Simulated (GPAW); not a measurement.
The Mg K edge of atom 2 in MgSe (F-43m), with 4 Se at 2.57 Å (tetrahedral, site symmetry -43m), was computed in 2 ways: full core hole (charged cell) and no core hole. Program and functional: GPAW, LDA, Gaussian full width 0.9 eV up to 4 eV, rising linearly to 3.5 eV at 25 eV; cells of 2 and 8 atoms (the run without a hole in the smaller).

Each run is counted from its own lowest empty level or Fermi level and scaled to a mean of 1 over its first 20 eV.

```
E (eV)  run 1  run 2
  -2.0   0.00   0.00
  -1.4   0.00   0.00
  -0.8   0.00   0.00
  -0.2   0.00   0.00
   0.4   0.03   0.02
   1.0   0.25   0.12
   1.6   0.58   0.42
   2.2   1.47   0.64
   2.8   1.77   0.54
   3.4   1.61   0.66
   4.0   2.21   0.99
   4.6   2.78   1.66
   5.2   2.03   2.06
   5.8   0.83   1.44
   6.4   0.82   1.11
   7.0   1.01   1.01
   7.6   1.01   1.25
   8.2   0.93   1.38
   8.8   0.84   1.14
   9.4   0.80   0.89
  10.0   0.86   0.75
  10.6   0.98   0.84
  11.2   1.07   1.22
  11.8   1.06   1.55
  12.4   1.00   1.47
  13.0   0.88   1.13
  13.6   0.72   0.88
  14.2   0.64   0.86
  14.8   0.68   0.97
  15.4   0.76   1.05
  16.0   0.83   1.04
  16.6   0.84   1.00
  17.2   0.81   0.99
  17.8   0.78   1.01
  18.4   0.76   1.03
  19.0   0.75   1.01
  19.6   0.73   0.96
  20.2   0.69   0.91
  20.8   0.66   0.87
  21.4   0.65   0.87
  22.0   0.66   0.88
  22.6   0.67   0.87
  23.2   0.65   0.85
  23.8   0.62   0.81
  24.4   0.58   0.77
  25.0   0.56   0.72
  25.6   0.55   0.68
  26.2   0.56   0.66
  26.8   0.57   0.66
  27.4   0.59   0.66
  28.0   0.61   0.69
  28.6   0.63   0.72
  29.2   0.65   0.76
  29.8   0.66   0.80
  30.4   0.66   0.81
  31.0   0.65   0.80
  31.6   0.65   0.77
```

Q: Which run is which?

Run 1: full core hole (charged cell) (area from −2 to 6 eV 8.1, main maxima 2.6 eV (1.83), 4.7 eV (2.82), 7.3 eV (1.03) and 11.4 eV (1.08)). Run 2: no core hole (area from −2 to 6 eV 5.0, main maxima 2.2 eV (0.64), 5.1 eV (2.10), 8.1 eV (1.39), 12.0 eV (1.57) and 15.7 eV (1.05)). With each curve scaled to its own mean, the area from −2 to 6 eV with the hole is 8.1 against 5.0, and the centre of weight from −1 to 20 eV moves by -1.6 eV: the hole pulls the absorber's empty states down.

Run times and hardware (GPAW, LDA, MgSe, cutoff 430 eV), all on 4 MPI ranks of AMD EPYC 9R14 (Zen 4), shared host:

| run | atoms | k-mesh | spectrum's k-mesh | empty bands | core hole | wall time |
| --- | --- | --- | --- | --- | --- | --- |
| SCF | 2 | 7×7×7 | – | – | – | 3.4 s |
| core-level spectrum | 2 | 7×7×7 | 7×7×7 | 34 | – | 9.2 s |
| core-level spectrum | 8 | 3×3×3 | 4×4×4 | 127 | FCH | 22 s |

[Banner, clock and machine lines of the logs are left out without a mark of their own.]

[Logs are printed without paths, hosts, clocks, repeated set-up lines and the standing remarks that a program may print on its own settings, such as how far it seeks lower states.]

[Hosts, paths, dates, database ids (printed as entryN), source tags and the programs' standing remarks are cut or masked in the printed files.]

[Lists of maxima count a maximum above −3 eV only where it reaches 4 % of the highest in the window and stands out from its surroundings by 2 % of it (1.5 % where it reaches 55 %); shoulders and weaker maxima are passed over, and of the rest the first, up to two pre-edge ones and the few strongest are named.]
